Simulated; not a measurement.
# Co_B in BP (F-43m), charge 0, part 2 of 2

Aim: the structure, spin and electronic states of Co_B in BP (F-43m) with charge 0. The model is a cell of 54 host atoms with 1 B taken out and 1 Co put in.

Plane-wave PAW DFT, r2SCAN; relaxation and single points of a defect supercell.

So far: Set-up; Relaxing the atoms, r2SCAN.

## (2) Relaxing the atoms, r2SCAN (continued)

Level of this step: plane-wave PAW DFT, r2SCAN; relaxation of all atoms of a defect supercell; PAW set soft_1.

Step by step:

```
step  energy less that of the first step (eV)  largest force component (eV/Å)
   1                                   0.0000                          2.4044
   2                                  -1.5619                          0.9668
   3                                  -1.7997                          0.1610
   4                                  -1.7956                          0.2352
   5                                  -1.8093                          0.0108
```

Relaxation step 4 was tried and not accepted.

The atoms that moved most (Å, from the sites as typed, ahead of the random displacement, the mean shift of all atoms taken out):

```
atom      dx      dy      dz  length
 P22  -0.093  -0.096  -0.096   0.164
 P40  -0.064   0.081   0.088   0.136
 P24   0.086   0.062  -0.051   0.118
 P28   0.079  -0.045   0.062   0.111
Co47  -0.038  -0.011  -0.018   0.043
 B41  -0.024  -0.002  -0.023   0.034
 B45  -0.024  -0.023  -0.003   0.033
 B29  -0.004  -0.022  -0.023   0.032
```

The largest force component ends at 0.0108 eV/Å, within the tolerance of 0.02 eV/Å. The energy fell by 1.81 eV, counted from the randomly displaced start.

Neighbours of Co47 at the end:

```
atom  distance (Å)
 P22         2.090
 P40         2.095
 P24         2.098
 P28         2.099
 B41         3.202
 B45         3.207
 B37         3.207
  B5         3.207
 B51         3.215
  B9         3.216
 B29         3.220
 B35         3.238
 B25         3.239
 B11         3.256
 B43         3.265
```

## (3) Single point on the relaxed structure

This run also reports how far each state near the gap is spread, and the spin density at the nuclei.

File q0_M2.point/input.yaml:

```yaml
crystal:
  checkpoint: "../q0_M2.relax.run"
  host: checkpoint
basis:
  ecutwfc: 500
  xc_grid: 2
hamiltonian:
  xc: r2scan
  pseudopotentials: { kind: paw, paw: { folder: soft_1 } }
kpoints:
  mp_grid: { grid: [2, 2, 2], shift: [0.5, 0.5, 0.5] }
magnetization:
  spin_polarized: true
  initial_magnetization: 2
  spin_locking: { lock_magnetization: hard }
scf:
  occupations: { method: fixed }
  max_iter: 80
output:
  forces: true
  eigenvalues: true
  charged_corrections:
    epsilon: 9.31
    static_epsilon: 9.42
    defect_position: [0.666667, 0.333333, 0.666667]
  eigenstates: { localisation: true }
  populations: true
  efg: {}
checkpoint:
  read: "../q0_M2.relax.run"
  write: "../q0_M2.point.run"
  compress: false
  write_wavefunctions: false
  write_every: 100000
```

Started as:

```bash
$ dft run input.yaml --threads 4 --pin off --max-ram 7536MiB --backend cpu --events-out ev --progress --plain --runs-dir out
```

Numbers of over 12 decimals in the logs are rounded to 6 here.

Output:

```text
[...]
crystal.checkpoint: the structure is that of <dir>, a `relax` run, at its step 5: its result, under r2scan at a charge of 0 e; 54 atoms read, 1 with a starting moment; crystal.structure_sha256 for this input is
[...]
Crystal: 54 atoms, lattice volume = 630.129 Å³
Basis set: ecut = 500 eV, 16049 PW (Γ), exchange–correlation on 144×144×144 points (8 copies of the dense FFT grid, shifted against one another)
Bands: 170, of which v1, the nominal top of the filled ones, is band 115 counted from 1 (114 counted from 0)
Symmetry: 1 space group operations
[...]
k-points: 4 of 8 (time reversal used)
[...]
Stability of the state it starts from, as read at its close in the collinear treatment: not read, because the mixer in use, unlike msr1, does not test its closes by its own steps (another_mixer); its run was given moments
Starting moments: Σ|m| = 2 μB on 1 of 54 sites; this step starts from the density that it was given
[...]
SCF iter   1: F=—  HF=-29722.874689 eV  |F-HF|=—  |Δ(HF+E_count)|=         —  Δρ=1.41e-6 (↑1.33e-6 ↓1.41e-6)  dr2=2.91e-8  dr2_τ=2.06e-10  dr2_m=4.37e-10  M=2.000 μB ∫|m|=2.208 μB  β_m=1.20  ethr=4.01e-11  ⟨swp⟩=3.5  Hψ=3228  notcnv=0
[...]
SCF iter   2: F=-29722.874689 eV  HF=-29722.874689 eV  |F-HF|=2.03e-8  |Δ(HF+E_count)|=   2.13e-8  Δρ=1.33e-6 (↑9.84e-7 ↓1.33e-6)  dr2=2.25e-8  dr2_τ=1.23e-10  dr2_m=7.23e-10  M=2.000 μB ∫|m|=2.208 μB  ethr=1.27e-11  ⟨swp⟩=3.8  Hψ=3241  notcnv=0
SCF 1 converged in 2 iterations: F = -29722.874689 eV  dr2 = 2.25e-8
[...]
this state was not tested for a lower state beside it, because the mixer in use, unlike msr1, does not test its closes by its own steps (another_mixer; see scf.mixing.algorithm and scf.lower_state_search)
SCF converged after 2 iterations
Magnetization: 2.0000 μB (116.0000 up, 114.0000 down)
Absolute magnetization: 2.2111 μB (∫|ρ↑−ρ↓|, with the PAW one-centre terms)
[...]
Per-site moments (μB) at R_I (Å): [(0.000321616, 0.809218), (0.00541241, 0.803447), (-0.000339739, 0.809427), [... 51 left out ...]
Free energy (F): -29722.874689 eV
[...]
Internal energy: -29722.874689 eV  (E = F + TS)
E sigma→0 (E₀):  -29722.874689 eV
Fermi energy:    10.301094 (↑ 10.335216, ↓ 8.976137) eV
[...]
--- Forces (eV/Å), atoms counted from 1 ---
  atom   1  B     -0.00138435    -0.00044006     0.00121133
  atom   2  P     -0.00064732     0.00841730    -0.00379902
  [... 2 atoms left out ...]
  atom   5  B     -0.00049065    -0.00020794    -0.00161359
  [... 3 atoms left out ...]
  atom   9  B      0.00372919    -0.00965560    -0.00177865
  [... 1 atom left out ...]
  atom  11  B     -0.00877774    -0.00222896    -0.00263202
  [... 10 atoms left out ...]
  atom  22  P     -0.00201786     0.00545439     0.00809714
  [... 1 atom left out ...]
  atom  24  P     -0.00510150     0.00746325     0.00977502
  [... 3 atoms left out ...]
  atom  28  P      0.00365694     0.00071205    -0.00158158
  [... 8 atoms left out ...]
  atom  37  B      0.00116094     0.00120204     0.00132549
  [... 2 atoms left out ...]
  atom  40  P      0.00129007    -0.00107836    -0.00781192
  [... 6 atoms left out ...]
  atom  47  Co    -0.00376319    -0.00602000    -0.00484267
  [... 3 atoms left out ...]
  atom  51  B      0.00057529     0.00087095     0.00474396
  [... 3 atoms left out ...]
  max |Σ_I F_I| component: 7.63e-3 eV/Å
--- PAW observables at the nuclei: V_zz in 10²¹ V/m², potentials from the cell's mean, atoms counted from 1 ---
  [... 8 lines on atoms farther from the defect left out ...]
  atom   5  B  V_zz =    +0.067593   η = 0.6302   by run symmetry: allowed
            electrostatic potential = -326.048421 V   contact ρ = 485.163237 e/Å³   contact ρ_s (e/Å³): all electrons +0.026559, valence +0.022896
  [... 6 lines on atoms farther from the defect left out ...]
  atom   9  B  V_zz =    -0.037774   η = 0.4432   by run symmetry: allowed
[...]
atom  11  B  V_zz =    -0.107057   η = 0.5408   by run symmetry: allowed
[...]
atom  22  P  V_zz =    -5.056102   η = 0.0579   by run symmetry: allowed
[...]
atom  24  P  V_zz =    -1.960883   η = 0.5221   by run symmetry: allowed
[...]
atom  28  P  V_zz =    -1.579510   η = 0.4834   by run symmetry: allowed
[...]
atom  37  B  V_zz =    +0.152867   η = 0.2775   by run symmetry: allowed
[...]
atom  40  P  V_zz =    -3.186569   η = 0.2449   by run symmetry: allowed
[...]
atom  47  Co V_zz =    -5.505030   η = 0.8381   by run symmetry: allowed
[...]
atom  51  B  V_zz =    +0.151711   η = 0.2942   by run symmetry: allowed
[...]
--- Band table (eV; the first three rows and the last of 8) ---
[...]
[... further k-points left out ...]
--- Löwdin populations: 54 sites ---
  site symbol       q [e]    m [muB]
     0      B      3.6348     0.0007
     1      P      4.2782     0.0117
  [... 2 atoms left out ...]
     4      B      3.6441    -0.0018
  [... 3 atoms left out ...]
     8      B      3.6453     0.0007
  [... 1 atom left out ...]
    10      B      3.6540     0.0244
  [... 10 atoms left out ...]
    21      P      4.6210     0.2428
  [... 1 atom left out ...]
    23      P      4.5260     0.0583
  [... 3 atoms left out ...]
    27      P      4.5128     0.0350
  [... 8 atoms left out ...]
    36      B      3.6427    -0.0013
  [... 2 atoms left out ...]
    39      P      4.5645     0.1268
  [... 6 atoms left out ...]
    46     Co     16.4359     1.2053
  [... 3 atoms left out ...]
    50      B      3.6432     0.0011
  [... 3 atoms left out ...]
  spilling = 0.008661 (of n_electrons = 230.000000)
```

The job ended after 62 s (4 threads of Arm Neoverse V1, shared host; peak memory 3.1 GiB; 4 min of CPU time).

States next to the filling edge at the first k-point, on the run's own zero (eigenstates.tsv). The participation number counts the atoms that a state is spread over, of 54; bands count from 0.

```
spin  band  energy (eV)  occupation  participation  largest share on  share
down   108        8.095        1.00           14.7              Co47   0.24
down   109        8.308        1.00           44.5              Co47   0.07
down   110        8.399        1.00            4.3              Co47   0.47
down   111        8.401        1.00            4.4              Co47   0.46
down   112        8.973        1.00           44.1              Co47   0.06
down   113        8.976        1.00           43.9              Co47   0.06
down   114       10.597        0.00            5.2              Co47   0.41
down   115       11.100        0.00            5.5              Co47   0.39
down   116       11.117        0.00            5.5              Co47   0.39
down   117       11.356        0.00           51.9               P32   0.03
down   118       11.356        0.00           51.9               P16   0.03
  up   110        8.174        1.00           36.2              Co47   0.09
  up   111        8.187        1.00           44.9              Co47   0.04
  up   112        8.843        1.00           42.7              Co47   0.05
  up   113        8.859        1.00           43.1              Co47   0.05
  up   114        9.624        1.00            7.9              Co47   0.28
  up   115       10.335        1.00            9.1              Co47   0.25
  up   116       10.453        0.00            8.7              Co47   0.26
  up   117       11.335        0.00           51.6                P2   0.03
  up   118       11.338        0.00           51.8               P32   0.03
  up   119       11.351        0.00           51.5               P14   0.03
  up   120       11.616        0.00           47.1               P46   0.03
```

Under r2SCAN at the first k-point of a 2×2×2 shifted mesh, the highest filled state is spin up, spread over 9 of 54 atoms, and the lowest empty one, 0.12 eV above it, is spin up, spread over 9 of 54 atoms.

Löwdin populations of the atoms near the centre, and their excess over far atoms of the same element, which can also hold differences between inequivalent host sites (the log counts sites from 0):

```csv
atom,distance from the centre (Å),electrons,excess
Co47,0.05,16.436,-
P28,2.08,4.513,0.224
P24,2.08,4.526,0.237
P40,2.09,4.564,0.276
P22,2.14,4.621,0.332
B37,3.21,3.643,0.008
B51,3.21,3.643,0.009
B5,3.21,3.644,0.010
```

The largest moments in the atoms' spheres: Co47 1.12, P22 0.06, P40 0.03, B11 0.02, B43 0.02, B53 0.02 μB.

Isotropic hyperfine couplings from the contact spin densities (Fermi contact term with core polarisation, no dipolar part), the largest:

```csv
atom,isotope,distance from the centre (Å),contact spin density (e/Å³),A (MHz)
P22,31P,2.14,0.482,64.7
P4,31P,4.93,0.398,53.4
P20,31P,4.94,0.367,49.2
P34,31P,4.94,0.355,47.7
P2,31P,4.93,0.325,43.7
P16,31P,4.93,0.314,42.2
P32,31P,4.94,0.272,36.5
P40,31P,2.09,0.214,28.8
P24,31P,2.08,0.0735,9.9
B53,11B,3.23,0.0712,7.6
```

From the caveats of place-levels on the r2SCAN run of this state at a 2×2×2 shifted mesh, each cut to its opening words:

- charge 0 (2 μB): filled levels lie above empty ones at the fixed electron count
- charge 0 (2 μB): flagged: stability check not made

## (4) Summary of results

| Property | Result |
| --- | --- |
| charge | 0 |
| total moment | 2.00 μB, locked in the input |
| energy gained in the first finished relaxation of this state as set up | 1.81 eV, from the randomly displaced start |
| largest displacement from the ideal sites | 0.16 Å |
| neighbours of Co47 | P 2.09, P 2.09, P 2.10, P 2.10, B 3.20, B 3.21, B 3.21, B 3.21, B 3.22, B 3.22, B 3.22, B 3.24, B 3.24, B 3.26 Å |
| move of Co47 off its site | 0.04 Å |
| highest filled state at the first k-point | spin up, spread over 9 of 54 atoms |
| lowest empty state at the first k-point | 0.12 eV above it, spin up, spread over 9 of 54 atoms |
| largest moment in an atom's sphere | 1.12 μB on Co47 |
| largest contact hyperfine coupling | 65 MHz (31P, P22) |

**Reading.** At charge 0 the cell relaxes by 1.81 eV from its start (a figure that depends in part on that start) in its first finished relaxation; after the last one (r2SCAN) atoms stand up to 0.16 Å from the ideal sites; at the first k-point the highest filled state is spread over 9 of 54 atoms and the lowest empty one lies 0.12 eV above it. place-levels (r2SCAN) holds charge 0 at 0 μB (lowest), 2 μB (0.00 eV over the lowest) and 4 μB (1.17 eV over the lowest), and puts (+1/0) at 0.34 eV and (0/−1) at 0.98 eV above the valence top, with a gap of 1.41 eV. The energy fell by 1.809 eV from the randomly displaced start; against the sites as typed, P22 ends farthest off, by 0.16 Å, once the mean shift is taken out. What this leaves open: r2SCAN makes the gap too small and tends to spread out bound carriers.

[Logs are printed without paths, hosts, clocks, repeated set-up lines and the standing remarks that a program may print on its own settings, such as how far it seeks lower states.]

[Hosts, paths, dates, database ids (printed as entryN), source tags and the programs' standing remarks are cut or masked in the printed files.]

[A defect's name tells the site on which it was built; relaxed atoms can leave that site.]

[For some hosts the program warned that the k-mesh of the response run may be too coarse for force constants and the static dielectric constant; such warnings are not shown here.]
